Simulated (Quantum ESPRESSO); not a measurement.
# AlP: band edges, effective masses and transport

Wanted: the gap, valleys, effective masses and constant-relaxation-time transport of AlP.

Calculated with Quantum ESPRESSO 7.5; DFT LDA, scalar-relativistic, plane waves, PseudoDojo norm-conserving pseudopotentials.

Most raw output is cut from this account.

### 1. The starting structure

The structure is hexagonal, space group P6_3mc (No. 186). The conventional cell has a = 3.863 Å, b = 3.863 Å, c = 6.341 Å, α = 90.00°, β = 90.00°, γ = 120.00°. Nearest to Al lie 4 P at 2.37 to 2.38 Å. P has 4 Al at 2.37 to 2.38 Å nearest. Farther neighbours are not listed.

### 2. A first look on a coarse mesh

A coarse mesh with broad smearing shows cheaply whether there is a gap and how far the cell is from rest. The later settings follow from it.

File probe.in:

```
&control
   calculation = 'scf'
   prefix = 'x'
   outdir = './tmp'
   pseudo_dir = './pseudo'
   tprnfor = .true.
   tstress = .true.
   verbosity = 'high'
/
&system
   ibrav = 0
   nat = 4
   ntyp = 2
   ecutwfc = 48.0
   occupations = 'smearing'
   smearing = 'gaussian'
   degauss = 0.01
/
&electrons
   conv_thr = 1.0d-07
   mixing_beta = 0.7
   electron_maxstep = 100
/
ATOMIC_SPECIES
 Al     26.9815  Al.upf
 P      30.9738  P.upf
CELL_PARAMETERS angstrom
     3.863482691    0.000000000    0.000000000
    -1.931741345    3.345874157    0.000000000
     0.000000000    0.000000000    6.341443000
ATOMIC_POSITIONS crystal
 Al     0.333333333   0.666666667   0.000069000
 Al     0.666666667   0.333333333   0.500069000
 P      0.333333333   0.666666667   0.374931000
 P      0.666666667   0.333333333   0.874931000
K_POINTS automatic
 6 6 4 0 0 0
```

Command:

```
$ OMP_NUM_THREADS=1 mpirun -n 4 pw.x -nk 4 -in probe.in > probe.out
```

Run time: 4.8 s. Hardware: 4 MPI ranks of Arm Neoverse V1, shared host; peak memory 0.08 GiB; 19 s of CPU time.

Numbers from this step:

```
free energy                  : -509.4819 eV
energy per atom              : -127.3705 eV
volume per atom              : 20.49 Å³
pressure                     : -2.162 GPa
gap on the ground-state mesh : 1.807 eV
```

The cell starts stretched (-2.2 GPa), and the mesh shows a gap of 1.81 eV.

### 3. Relaxing the structure

Band edges move by tens of meV for each per cent of volume, so cell and ions are relaxed before anything is read from the bands.

File relax.in:

```
&control
   calculation = 'vc-relax'
   prefix = 'x'
   outdir = './tmp'
   pseudo_dir = './pseudo'
   tprnfor = .true.
   tstress = .true.
   forc_conv_thr = 2.0d-05
   etot_conv_thr = 1.0d-07
   nstep = 40
/
&system
   ibrav = 0
   nat = 4
   ntyp = 2
   ecutwfc = 48.0
   occupations = 'fixed'
   nbnd = 10
/
&electrons
   conv_thr = 1.0d-11
   mixing_beta = 0.7
   electron_maxstep = 100
/
&ions
/
&cell
   press_conv_thr = 0.1
/
ATOMIC_SPECIES
 Al     26.9815  Al.upf
 P      30.9738  P.upf
CELL_PARAMETERS angstrom
     3.863482691    0.000000000    0.000000000
    -1.931741345    3.345874157    0.000000000
     0.000000000    0.000000000    6.341443000
ATOMIC_POSITIONS crystal
 Al     0.333333333   0.666666667   0.000069000
 Al     0.666666667   0.333333333   0.500069000
 P      0.333333333   0.666666667   0.374931000
 P      0.666666667   0.333333333   0.874931000
K_POINTS automatic
 9 9 4 0 0 0
```

Command:

```
$ OMP_NUM_THREADS=1 mpirun -n 4 pw.x -nk 4 -in relax.in > relax.out
```

Run time: 40 s. Hardware: 4 MPI ranks; peak memory 0.08 GiB; 2.7 min of CPU time.

Relaxation path:

```csv
step,energy less that of the first step (eV),largest force (eV/Å),volume (Å³)
1,0.0000,0.0026,81.97
2,-0.0098,0.0014,81.06
3,-0.0145,0.0047,79.84
4,-0.0145,0.0032,79.89
5,-0.0145,0.0022,79.89
6,-0.0145,0.0013,79.89
7,-0.0145,0.0002,79.89
8,-0.0145,0.0002,79.89
```

```csv
"conventional cell, symmetrised",before,after,change
a (Å),3.863,3.830,-0.9 %
b (Å),3.863,3.830,-0.9 %
c (Å),6.341,6.290,-0.8 %
volume (Å³/atom),20.49,19.97,-2.5 %
```

Final coordinates:

```cif
data_structure
_symmetry_space_group_name_H-M 'P 1'
_symmetry_Int_Tables_number 1
_cell_length_a 3.8297
_cell_length_b 3.8297
_cell_length_c 6.2898
_cell_angle_alpha 90.000
_cell_angle_beta 90.000
_cell_angle_gamma 120.000
_cell_volume 79.89
loop_
_atom_site_label
_atom_site_type_symbol
_atom_site_fract_x
_atom_site_fract_y
_atom_site_fract_z
_atom_site_occupancy
Al1 Al 0.33333 0.66667 0.00013 1
Al2 Al 0.66667 0.33333 0.50013 1
P3 P 0.33333 0.66667 0.37487 1
P4 P 0.66667 0.33333 0.87487 1
```

Numbers from this step:

```yaml
free_energy: -509.5062 eV
energy_per_atom: -127.3766 eV
volume_per_atom: 19.97 Å³
pressure: -0.001667 GPa
gap_on_the_ground_state_mesh: 1.830 eV
```

The relaxation ends with a largest force of 2.1e-4 eV/Å.

### 4. Ground state

The self-consistent density of the unstrained cell, on which its band runs build.

File scf.in:

```
&control
   calculation = 'scf'
   prefix = 'x'
   outdir = './tmp'
   pseudo_dir = './pseudo'
   tprnfor = .true.
   tstress = .true.
/
&system
   ibrav = 0
   nat = 4
   ntyp = 2
   ecutwfc = 48.0
   occupations = 'fixed'
   nbnd = 10
/
&electrons
   conv_thr = 1.0d-12
   mixing_beta = 0.7
   electron_maxstep = 100
/
ATOMIC_SPECIES
 Al     26.9815  Al.upf
 P      30.9738  P.upf
CELL_PARAMETERS angstrom
     3.829680231    0.000000000    0.000000000
    -1.914840115    3.316600368    0.000000000
     0.000000000    0.000000000    6.289820807
ATOMIC_POSITIONS crystal
 Al     0.333333333   0.666666667   0.000130265
 Al     0.666666667   0.333333333   0.500130265
 P      0.333333333   0.666666667   0.374869735
 P      0.666666667   0.333333333   0.874869735
K_POINTS automatic
 9 9 4 0 0 0
```

Command:

```
$ OMP_NUM_THREADS=1 mpirun -n 4 pw.x -nk 4 -in scf.in > scf.out
```

Run time: 8.2 s. Hardware: 4 MPI ranks; peak memory 0.08 GiB; 32 s of CPU time.

At this level the gap is 1.83 eV on the k-mesh of the self-consistent run, which can miss the band edges.

### 5. Band mesh and path

A mesh of 18×18×10 points at fixed density shows where the extrema lie and feeds the interpolation.

nscf.in, as its differences from scf.in of step 4:

```diff
@@ -1,3 +1,4 @@
 &control
-   calculation = 'scf'
+  verbosity = 'high'
+   calculation = 'nscf'
    prefix = 'x'
@@ -5,6 +6,5 @@
    pseudo_dir = './pseudo'
-   tprnfor = .true.
-   tstress = .true.
 /
 &system
+  nbnd = 18
    ibrav = 0
@@ -14,5 +14,6 @@
    occupations = 'fixed'
-   nbnd = 10
 /
 &electrons
+  diago_full_acc = .true.
+  diago_thr_init = 1.0d-9
    conv_thr = 1.0d-12
@@ -34,2 +35,2 @@
 K_POINTS automatic
- 9 9 4 0 0 0
+ 18 18 10 0 0 0
```

Command:

```
$ OMP_NUM_THREADS=1 mpirun -n 4 pw.x -nk 4 -in nscf.in > nscf.out
```

Elapsed: 38 s, on 4 MPI ranks; peak memory 0.08 GiB; 2.5 min of CPU time.

This step gave:

```
gap on the band mesh : 1.789 eV
```

### 6. Bands along a path

Eigenvalues along a path through the zone show the dispersion between the points of the mesh.

A path through the symmetry points, for the eye.

bands.in, as its differences from nscf.in of step 5:

```diff
@@ -2,3 +2,3 @@
   verbosity = 'high'
-   calculation = 'nscf'
+   calculation = 'bands'
    prefix = 'x'
@@ -34,3 +34,12 @@
  P      0.666666667   0.333333333   0.874869735
-K_POINTS automatic
- 18 18 10 0 0 0
+K_POINTS crystal
+ 75
+   0.000000000  0.000000000  0.000000000 1
+   0.062500000  0.000000000  0.000000000 1
+   0.125000000  0.000000000  0.000000000 1
+   0.187500000  0.000000000  0.000000000 1
+   0.250000000  0.000000000  0.000000000 1
+   0.312500000  0.000000000  0.000000000 1
+   0.375000000  0.000000000  0.000000000 1
+   0.437500000  0.000000000  0.000000000 1
+      [... 67 more points cut here ...]
```

Command:

```
$ OMP_NUM_THREADS=1 mpirun -n 4 pw.x -nk 4 -in bands.in > bands.out
```

Wall time 14 s (4 MPI ranks); peak memory 0.08 GiB.

The electronic bands at the labelled points (eV, zero at the Fermi or highest occupied level of the dense run; v1 is the highest filled band, c1 the lowest empty one):

```csv
point,v4,v3,v2,v1,c1,c2,c3,c4
Γ,-0.95,-0.12,0.00,0.00,2.35,3.26,4.18,4.18
halfway,-2.52,-1.73,-0.76,-0.46,2.53,4.08,4.39,4.95
M,-3.64,-2.25,-2.14,-0.88,1.79,3.28,3.92,4.66
halfway,-3.64,-3.04,-2.23,-1.80,2.61,3.45,5.13,5.34
K,-4.27,-2.70,-2.70,-2.53,2.04,6.09,6.13,6.13
halfway,-3.08,-2.19,-1.03,-0.92,3.62,3.95,4.54,4.70
Γ,-0.95,-0.12,0.00,0.00,2.35,3.26,4.18,4.18
halfway,-0.83,-0.83,-0.17,-0.17,2.56,3.90,4.29,4.29
A,-0.53,-0.53,-0.53,-0.53,3.18,3.18,4.70,4.70
halfway,-2.03,-2.03,-1.20,-1.20,2.93,2.93,4.73,4.73
L,-1.71,-1.71,-1.68,-1.68,2.18,2.18,3.17,3.17
halfway,-2.84,-2.84,-1.40,-1.40,2.77,2.77,4.21,4.21
H,-3.59,-3.59,-1.27,-1.27,3.02,3.02,4.59,4.59
halfway,-2.03,-2.03,-1.72,-1.72,3.58,3.58,4.89,4.89
A,-0.53,-0.53,-0.53,-0.53,3.18,3.18,4.70,4.70
jump to L,-1.71,-1.71,-1.68,-1.68,2.18,2.18,3.17,3.17
halfway,-2.92,-2.10,-1.60,-1.15,2.01,2.20,4.00,4.62
M,-3.64,-2.25,-2.14,-0.88,1.79,3.28,3.92,4.66
jump to H,-3.59,-3.59,-1.27,-1.27,3.02,3.02,4.59,4.59
halfway,-4.09,-2.92,-1.99,-1.99,2.82,4.17,4.17,5.98
K,-4.27,-2.70,-2.70,-2.53,2.04,6.09,6.13,6.13
```

On this path the gap is indirect, 1.79 eV, with the valence top at Γ and the conduction bottom at M. The least direct gap is 2.35 eV.

### 7. Locating the extrema

An extremum need not lie on a mesh point. Small steps around each candidate give slope and curvature, and a Newton step moves towards the true extremum.

Edit bands.in of step 6 so:

```diff
@@ -35,11 +35,21 @@
 K_POINTS crystal
- 75
-   0.000000000  0.000000000  0.000000000 1
-   0.062500000  0.000000000  0.000000000 1
-   0.125000000  0.000000000  0.000000000 1
-   0.187500000  0.000000000  0.000000000 1
-   0.250000000  0.000000000  0.000000000 1
-   0.312500000  0.000000000  0.000000000 1
-   0.375000000  0.000000000  0.000000000 1
-   0.437500000  0.000000000  0.000000000 1
-      [... 67 more points cut here ...]
+ 19
+   0.000000000 -0.500000000  0.400000000 1
+   0.030443476 -0.515221738  0.400000000 1
+   0.000000000 -0.473635176  0.400000000 1
+   0.000000000 -0.500000000  0.450000000 1
+   0.021526789 -0.492120649  0.400000000 1
+   0.021526789 -0.529406140  0.400000000 1
+   0.021526789 -0.510763394  0.435355339 1
+   0.021526789 -0.510763394  0.364644661 1
+   0.000000000 -0.481357254  0.435355339 1
+   0.000000000 -0.481357254  0.364644661 1
+  -0.030443476 -0.484778262  0.400000000 1
+   0.000000000 -0.526364824  0.400000000 1
+   0.000000000 -0.500000000  0.350000000 1
+  -0.021526789 -0.507879352  0.400000000 1
+  -0.021526789 -0.470593860  0.400000000 1
+  -0.021526789 -0.489236606  0.364644661 1
+  -0.021526789 -0.489236606  0.435355339 1
+   0.000000000 -0.518642746  0.364644661 1
+   0.000000000 -0.518642746  0.435355339 1
```

Elapsed: 4.6 s, on 4 MPI ranks; peak memory 0.08 GiB.

### 8. Search between mesh points

File bands.in:

```
&control
  verbosity = 'high'
   calculation = 'bands'
   prefix = 'x'
   outdir = './tmp'
   pseudo_dir = './pseudo'
/
&system
  nbnd = 18
   ibrav = 0
   nat = 4
   ntyp = 2
   ecutwfc = 48.0
   occupations = 'fixed'
/
&electrons
  diago_full_acc = .true.
  diago_thr_init = 1.0d-9
   conv_thr = 1.0d-12
   mixing_beta = 0.7
   electron_maxstep = 100
/
ATOMIC_SPECIES
 Al     26.9815  Al.upf
 P      30.9738  P.upf
CELL_PARAMETERS angstrom
     3.829680231    0.000000000    0.000000000
    -1.914840115    3.316600368    0.000000000
     0.000000000    0.000000000    6.289820807
ATOMIC_POSITIONS crystal
 Al     0.333333333   0.666666667   0.000130265
 Al     0.666666667   0.333333333   0.500130265
 P      0.333333333   0.666666667   0.374869735
 P      0.666666667   0.333333333   0.874869735
K_POINTS crystal
 19
   0.000000000 -0.500000000  0.368492881 1
   0.010147825 -0.505073913  0.368492881 1
   0.000000000 -0.491211725  0.368492881 1
   0.000000000 -0.500000000  0.385159548 1
   0.007175596 -0.497373550  0.368492881 1
   0.007175596 -0.509802047  0.368492881 1
   0.007175596 -0.503587798  0.380277994 1
   0.007175596 -0.503587798  0.356707768 1
   0.000000000 -0.493785751  0.380277994 1
   0.000000000 -0.493785751  0.356707768 1
  -0.010147825 -0.494926087  0.368492881 1
   0.000000000 -0.508788275  0.368492881 1
   0.000000000 -0.500000000  0.351826215 1
  -0.007175596 -0.502626451  0.368492881 1
  -0.007175596 -0.490197953  0.368492881 1
  -0.007175596 -0.496412202  0.356707768 1
  -0.007175596 -0.496412202  0.380277994 1
   0.000000000 -0.506214249  0.356707768 1
   0.000000000 -0.506214249  0.380277994 1
```

Run time: 4.1 s. Hardware: 4 MPI ranks; peak memory 0.08 GiB; 16 s of CPU time.

### 9. Effective masses

The curvature is taken from levels at small steps around each extremum, in 13 directions and at two step lengths.

File bands.in:

```
&control
  verbosity = 'high'
   calculation = 'bands'
   prefix = 'x'
   outdir = './tmp'
   pseudo_dir = './pseudo'
/
&system
  nbnd = 18
   ibrav = 0
   nat = 4
   ntyp = 2
   ecutwfc = 48.0
   occupations = 'fixed'
/
&electrons
  diago_full_acc = .true.
  diago_thr_init = 1.0d-9
   conv_thr = 1.0d-12
   mixing_beta = 0.7
   electron_maxstep = 100
/
ATOMIC_SPECIES
 Al     26.9815  Al.upf
 P      30.9738  P.upf
CELL_PARAMETERS angstrom
     3.829680231    0.000000000    0.000000000
    -1.914840115    3.316600368    0.000000000
     0.000000000    0.000000000    6.289820807
ATOMIC_POSITIONS crystal
 Al     0.333333333   0.666666667   0.000130265
 Al     0.666666667   0.333333333   0.500130265
 P      0.333333333   0.666666667   0.374869735
 P      0.666666667   0.333333333   0.874869735
K_POINTS crystal
 212
   0.000000000 -0.500000000  0.000000000 1
   0.024380502 -0.512190251  0.000000000 1
   0.000000000 -0.478885866  0.000000000 1
   0.000000000 -0.500000000  0.040042243 1
   0.017239618 -0.493689862  0.000000000 1
   0.017239618 -0.523549756  0.000000000 1
   0.017239618 -0.508619809  0.028314141 1
   0.017239618 -0.508619809 -0.028314141 1
      [... 204 more points cut here ...]
```

The job ended after 37 s (4 MPI ranks; peak memory 0.08 GiB; 2.5 min of CPU time).

This step gave:

```yaml
gap: 1.789 eV
least_direct_gap_at_the_extrema: 2.347 eV
```

Principal masses from central differences at 0.008 and 0.03 1/Å; none where several bands meet, where no mass tensor could be fitted or where the gap at the point is too small for a parabola; 0.04 and 0.08 1/Å away from Γ, extrapolated to zero step, since the plane-wave count jumps with k; further search points (duplicates, points on the flank of a listed extremum, points without a mass tensor) are left out. Band extrema:

```csv
band,point,k1,k2,k3,valleys in the zone,degeneracy,E - E_VBM (eV),direct gap there (eV),m1 (m_e),m2 (m_e),m3 (m_e),DOS mass of one valley (m_e),conductivity mass (m_e),non-parabolicity (1/eV)
conduction,M,0,0.5,0,3,1,1.789,2.665,0.131,1.02,1.02,0.515,0.314,-
conduction,K,0.3333,0.3333,0,2,1,2.035,4.569,0.276,0.468,0.468,0.392,0.38,-
valence,Γ,0,0,0,1,2,0,2.347,-,-,-,-,-,-
```

Cartesian directions of the cell. Directional masses, by row:

```csv
band,point,branch from the edge,offset from the edge (eV),m along 100 (m_e),m along 010 (m_e),m along 001 (m_e),m along 110 (m_e),m along 101 (m_e),m along 011 (m_e),m along 111 (m_e)
conduction,M,1,0,0.131,1.02,1.02,0.233,0.233,1.02,0.313
conduction,K,1,0,0.468,0.468,0.276,0.468,0.347,0.347,0.38
valence,Γ,1,0,1.64,1.67,1.31,1.66,1.46,1.46,1.52
valence,Γ,2,0,0.181,0.181,1.31,0.181,0.319,0.319,0.254
```

The band alignment (eV, zero at the valence-band maximum):

```csv
,energy (eV)
conduction M,1.79
conduction general,1.95
conduction K,2.04
valence Γ,0.00
valence Γ,0.00
```

The refined gap is 1.789 eV, 41 meV under the value on the ground-state mesh, which misses an extremum.

[end of part 1 of 2]

[Launcher and loader lines and one remark on files are left out of these logs.]

[Logs are printed without paths, hosts, clocks, repeated set-up lines and the standing remarks that a program may print on its own settings, such as how far it seeks lower states.]

[Hosts, paths, dates, database ids (printed as entryN), source tags and the programs' standing remarks are cut or masked in the printed files.]
